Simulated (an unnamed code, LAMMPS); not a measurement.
# Local environments in amorphous Hg73Zn151Te129Se95 (448 atoms)

Density of this cell: 6.46 g/cm³. The cell holds 448 atoms: 73 Hg, 151 Zn, 129 Te and 95 Se. Cell: a = 23.178 Å, b = 23.178 Å, c = 23.178 Å, α = 90.0°, β = 90.0°, γ = 90.0°. 448 atoms (73 Hg, 151 Zn, 129 Te, 95 Se) placed at random at 6.46 g/cm³, melted at 2500 K for 10 ps at fixed volume with the Stillinger-Weber II-VI potential (Zhou et al., Phys. Rev. B 88, 085309 (2013)). Quenched from 2500 K to 700 K at 50 K/ps and fixed volume, annealed at 1000 K for 20 ps, held 5 ps.

Computed with the unnamed code: Kohn-Sham DFT, PBE, PAW (set soft_2, large core), plane waves; cutoff 420 eV, Γ point, fermi-dirac smearing of 0.05 eV. Geometry: the geometry as built.

The whole cell was solved; only parts of it are printed.

A closer look about Te235, which has 5 bonded neighbours where the commonest count for Te is 4: 22 atoms, nearest first, numbered in the order of the input, with positions taken from that point.

| atom | x | y | z | distance (Å) | bonds | Fx | Fy | Fz (eV/Å) |
| --- | --- | --- | --- | --- | --- | --- | --- | --- |
| Te235 | 0.00 | 0.00 | 0.00 | 0.00 | 5 | 0.80 | 0.25 | -0.02 |
| Zn186 | 1.50 | 2.38 | 0.11 | 2.82 | 4 | -0.36 | -0.13 | 0.34 |
| Hg4 | -2.43 | -1.12 | -0.92 | 2.83 | 4 | -0.52 | 0.42 | -0.55 |
| Hg64 | 1.93 | -1.27 | 1.66 | 2.84 | 3 | -1.00 | 0.51 | 0.60 |
| Hg16 | -1.82 | 1.71 | 1.55 | 2.94 | 6 | -0.19 | -0.17 | 0.15 |
| Hg59 | 0.49 | 0.10 | -2.92 | 2.96 | 4 | 0.40 | -0.60 | -0.07 |
| Te318 | -1.40 | -1.14 | 3.23 | 3.70 | 4 | 0.33 | 0.10 | -0.02 |
| Hg52 | -1.02 | -3.55 | 0.92 | 3.81 | 4 | 0.97 | 1.82 | 0.90 |
| Se413 | 3.77 | 1.69 | 0.51 | 4.16 | 4 | 0.40 | -0.27 | -0.30 |
| Te305 | -1.18 | -2.25 | -3.41 | 4.25 | 5 | 1.06 | -0.53 | 0.01 |
| Te248 | 1.26 | 2.78 | -3.01 | 4.29 | 5 | 0.01 | 0.27 | 0.05 |
| Te274 | 0.56 | 3.40 | 2.68 | 4.36 | 5 | -0.33 | -0.11 | -0.78 |
| Se372 | 3.72 | -2.58 | 0.55 | 4.56 | 4 | 1.60 | -0.36 | -0.56 |
| Se395 | -3.71 | -2.57 | 0.78 | 4.58 | 4 | 0.03 | 0.41 | 0.54 |
| Hg50 | 0.95 | 1.07 | 4.36 | 4.59 | 4 | 0.59 | -0.71 | -0.15 |
| Zn119 | 4.59 | -0.52 | -0.52 | 4.64 | 4 | -0.04 | 0.23 | -0.65 |
| Te246 | -3.69 | 2.82 | -0.46 | 4.67 | 3 | 0.28 | 0.16 | 0.04 |
| Se370 | -3.34 | 0.19 | -3.29 | 4.70 | 4 | -1.18 | -0.61 | 0.83 |
| Te276 | 3.57 | -0.56 | -3.01 | 4.71 | 4 | -0.57 | 0.61 | 0.31 |
| Te299 | 1.44 | -2.91 | 3.87 | 5.05 | 3 | -0.26 | -0.27 | 0.29 |
| Zn208 | 1.24 | 4.81 | -0.98 | 5.07 | 4 | -0.06 | 0.62 | -0.03 |
| Hg31 | 3.90 | 0.75 | 3.25 | 5.13 | 3 | -0.32 | 0.41 | 0.11 |

The column of bonds counts only the pairs Zn-Te within 3.27 Å, Zn-Se within 3.18 Å, Te-Se within 2.73 Å, Te-Hg within 3.58 Å, Se-Hg within 3.35 Å; other neighbours, such as metal atoms beside each other in a compound, aren't counted, and periodic images can show an atom twice.

A closer look about Zn138, which bears the longest force: 25 atoms, nearest first, numbered in the order of the input, with positions taken from that point.

| atom | x | y | z | distance (Å) | bonds | Fx | Fy | Fz (eV/Å) |
| --- | --- | --- | --- | --- | --- | --- | --- | --- |
| Zn138 | 0.00 | 0.00 | 0.00 | 0.00 | 3 | 2.47 | -2.22 | -0.26 |
| Hg65 | -1.96 | 1.18 | -0.04 | 2.29 | 2 | -2.54 | 1.16 | 0.75 |
| Se380 | 0.00 | -0.50 | 2.41 | 2.46 | 4 | 0.41 | -0.18 | 0.61 |
| Se361 | 0.36 | -1.85 | -1.73 | 2.56 | 3 | -0.61 | 0.24 | -0.23 |
| Te338 | 1.83 | 1.69 | -0.64 | 2.57 | 3 | -0.33 | 1.35 | -0.47 |
| Se443 | -1.70 | 1.46 | -2.66 | 3.48 | 4 | -0.06 | 0.64 | -0.69 |
| Zn172 | -1.50 | -0.80 | -3.32 | 3.73 | 3 | 0.71 | -0.69 | -0.25 |
| Zn188 | 0.36 | 2.87 | -2.63 | 3.91 | 3 | 0.24 | 0.06 | 0.43 |
| Zn182 | 1.36 | -2.61 | 2.63 | 3.95 | 4 | -0.08 | 0.35 | -0.53 |
| Te315 | 3.42 | -1.05 | -1.82 | 4.02 | 4 | 0.38 | -0.98 | -0.49 |
| Se364 | -2.12 | 3.33 | 1.60 | 4.26 | 4 | 0.08 | -0.39 | 0.75 |
| Zn130 | 1.89 | 0.66 | 3.79 | 4.28 | 4 | -0.17 | 0.42 | 0.09 |
| Zn203 | -4.30 | -0.01 | 0.02 | 4.30 | 2 | 0.16 | -0.07 | 0.77 |
| Zn139 | 0.10 | -4.25 | -1.12 | 4.40 | 4 | -0.41 | 0.13 | -0.33 |
| Zn170 | -2.13 | -0.93 | 3.88 | 4.52 | 3 | -0.31 | 0.20 | -0.16 |
| Se404 | 0.42 | -4.50 | 1.29 | 4.70 | 3 | 0.56 | -0.05 | -0.47 |
| Te272 | 3.56 | 2.26 | 2.42 | 4.86 | 3 | -0.14 | -0.83 | -0.20 |
| Zn161 | 1.90 | -0.47 | -4.52 | 4.92 | 4 | -0.26 | -1.11 | -0.15 |
| Hg1 | -4.16 | -2.69 | 0.42 | 4.97 | 4 | 0.76 | 0.41 | 0.11 |
| Zn110 | -0.44 | 4.18 | 3.08 | 5.21 | 4 | -0.19 | 0.02 | 0.74 |
| Hg73 | 4.75 | 1.38 | -1.68 | 5.23 | 3 | 0.21 | -0.01 | 0.46 |
| Hg5 | -3.54 | -2.45 | -3.04 | 5.27 | 2 | 0.48 | -0.24 | -0.16 |
| Te309 | 4.06 | -2.39 | 2.57 | 5.36 | 4 | -1.01 | 0.35 | -0.12 |
| Zn142 | 4.54 | -2.89 | 0.12 | 5.38 | 4 | 0.42 | -0.28 | -0.70 |
| Se368 | -0.06 | 5.19 | -1.54 | 5.41 | 5 | -0.86 | 0.73 | 0.07 |

The column of bonds counts only the pairs Zn-Te within 3.27 Å, Zn-Se within 3.18 Å, Te-Se within 2.73 Å, Te-Hg within 3.58 Å, Se-Hg within 3.35 Å; other neighbours, such as metal atoms beside each other in a compound, aren't counted, and periodic images can show an atom twice.

The surroundings of Zn196, picked at random, nearest first, numbered as they follow in the input and with coordinates relative to it.

| atom | x | y | z | distance (Å) | bonds | Fx | Fy | Fz (eV/Å) |
| --- | --- | --- | --- | --- | --- | --- | --- | --- |
| Zn196 | 0.00 | 0.00 | 0.00 | 0.00 | 4 | 0.32 | -0.28 | 0.04 |
| Te227 | -1.93 | 1.20 | -1.26 | 2.60 | 4 | -0.89 | -0.08 | 0.00 |
| Te351 | 2.10 | 0.52 | -1.52 | 2.64 | 4 | 0.82 | -0.59 | 0.02 |
| Te343 | -0.30 | -2.61 | -0.38 | 2.66 | 4 | -0.16 | -0.48 | 0.71 |
| Te245 | 0.06 | 0.72 | 2.60 | 2.70 | 3 | -0.46 | 0.13 | -0.55 |
| Zn199 | -2.63 | 1.53 | 1.33 | 3.32 | 4 | -0.28 | -0.06 | -0.01 |
| Hg41 | 0.88 | 3.19 | -1.29 | 3.56 | 6 | -0.19 | 0.50 | 0.04 |
| Te324 | -0.19 | -0.53 | -4.08 | 4.12 | 1 | -0.38 | 0.40 | -0.13 |
| Zn117 | 1.07 | -3.80 | 1.61 | 4.26 | 3 | -0.12 | 0.21 | -0.20 |
| Se413 | -3.75 | -0.85 | 1.86 | 4.27 | 4 | 0.40 | -0.27 | -0.30 |
| Zn119 | -2.93 | -3.05 | 0.83 | 4.31 | 4 | -0.04 | 0.23 | -0.65 |
| Te290 | 0.81 | -2.16 | 3.66 | 4.32 | 3 | 0.11 | 0.06 | 0.38 |
| Zn162 | 4.50 | 0.01 | 0.02 | 4.50 | 4 | -0.66 | -0.09 | 0.09 |
| Hg54 | 2.02 | 2.74 | 2.95 | 4.51 | 4 | 0.03 | -0.36 | -1.26 |
| Zn88 | -3.72 | -0.39 | -2.54 | 4.52 | 4 | 0.28 | -0.43 | 0.32 |
| Zn178 | 0.34 | -3.88 | -2.61 | 4.69 | 4 | -0.22 | 0.18 | -0.44 |
| Zn137 | 3.40 | -1.67 | -2.80 | 4.71 | 4 | -0.15 | 0.04 | 0.00 |
| Te345 | 3.94 | 0.47 | 2.62 | 4.75 | 4 | 0.38 | -0.04 | -0.39 |
| Te271 | -1.86 | 4.59 | -0.36 | 4.96 | 4 | 0.13 | 0.21 | 0.17 |
| Te348 | -0.63 | 3.07 | -3.88 | 4.98 | 4 | -0.21 | -0.28 | -0.18 |
| Hg2 | -1.29 | 4.11 | 2.65 | 5.05 | 4 | 0.12 | -0.57 | -1.14 |
| Te276 | -3.95 | -3.09 | -1.66 | 5.28 | 4 | -0.57 | 0.61 | 0.31 |
| Te332 | -2.40 | 0.93 | 4.62 | 5.29 | 4 | -0.25 | -0.42 | 1.09 |
| Se425 | 4.71 | -2.51 | -0.72 | 5.39 | 5 | 0.54 | 0.41 | -0.19 |

The column of bonds counts only the pairs Zn-Te within 3.27 Å, Zn-Se within 3.18 Å, Te-Se within 2.73 Å, Te-Hg within 3.58 Å, Se-Hg within 3.35 Å; other neighbours, such as metal atoms beside each other in a compound, aren't counted, and periodic images can show an atom twice.

Neighbours are counted within 3.27 Å (Zn-Te), 3.18 Å (Zn-Se), 2.73 Å (Te-Se), 3.58 Å (Te-Hg), 3.35 Å (Se-Hg).

Length of the force by element and coordination:

| element | coordination | atoms | mean length of the force (eV/Å) | spread | least | most |
| --- | --- | --- | --- | --- | --- | --- |
| Hg | all | 73 | 0.829 | 0.521 | 0.121 | 2.89 |
| Hg | 1 | 1 | 0.570 | 0 | 0.570 | 0.570 |
| Hg | 2 | 5 | 1.37 | 0.942 | 0.327 | 2.89 |
| Hg | 3 | 20 | 0.961 | 0.489 | 0.232 | 1.93 |
| Hg | 4 | 31 | 0.803 | 0.463 | 0.121 | 2.25 |
| Hg | 5 | 11 | 0.634 | 0.252 | 0.276 | 1.05 |
| Hg | 6 | 5 | 0.408 | 0.0809 | 0.294 | 0.538 |
| Se | all | 95 | 0.901 | 0.391 | 0.0979 | 2.05 |
| Se | 3 | 14 | 0.877 | 0.374 | 0.317 | 1.84 |
| Se | 4 | 66 | 0.910 | 0.409 | 0.0979 | 2.05 |
| Se | 5 | 15 | 0.88 | 0.316 | 0.394 | 1.50 |
| Te | all | 129 | 0.848 | 0.360 | 0.137 | 2.00 |
| Te | 1 | 3 | 0.542 | 0.0512 | 0.473 | 0.595 |
| Te | 2 | 5 | 0.789 | 0.277 | 0.329 | 1.01 |
| Te | 3 | 46 | 0.867 | 0.432 | 0.144 | 2.00 |
| Te | 4 | 53 | 0.802 | 0.286 | 0.137 | 1.55 |
| Te | 5 | 20 | 0.964 | 0.364 | 0.270 | 1.66 |
| Te | 6 | 2 | 1.08 | 0.0029 | 1.08 | 1.08 |
| Zn | all | 151 | 0.664 | 0.399 | 0.0534 | 3.33 |
| Zn | 2 | 1 | 0.785 | 0 | 0.785 | 0.785 |
| Zn | 3 | 30 | 0.795 | 0.690 | 0.0986 | 3.33 |
| Zn | 4 | 118 | 0.638 | 0.271 | 0.0534 | 1.61 |
| Zn | 5 | 2 | 0.204 | 0.101 | 0.103 | 0.305 |

The quench rate of 50 K/ps is many orders above laboratory rates, so the cell is likely richer in defects and strain than a real sample. The force components of 0.52 eV/Å r.m.s. hold both thermal displacement and the mismatch between the potential that made the cell and DFT. The network of bonds at the start is that of the classical potential that made the cell, and needn't be the one that DFT or experiment would give. Only the Γ point is sampled, in a cell whose shortest periodic width is 23 Å.

Run time: 23 s on 1 × NVIDIA GB200 with 32 threads of Arm Neoverse V2, shared host (unnamed code, SCF and DOS, PBE, Zn151Hg73Te129Se95, 448 atoms, k-mesh 1×1×1, cutoff 420 eV).

[Hosts, paths, dates, database ids (printed as entryN), source tags and the programs' standing remarks are cut or masked in the printed files.]
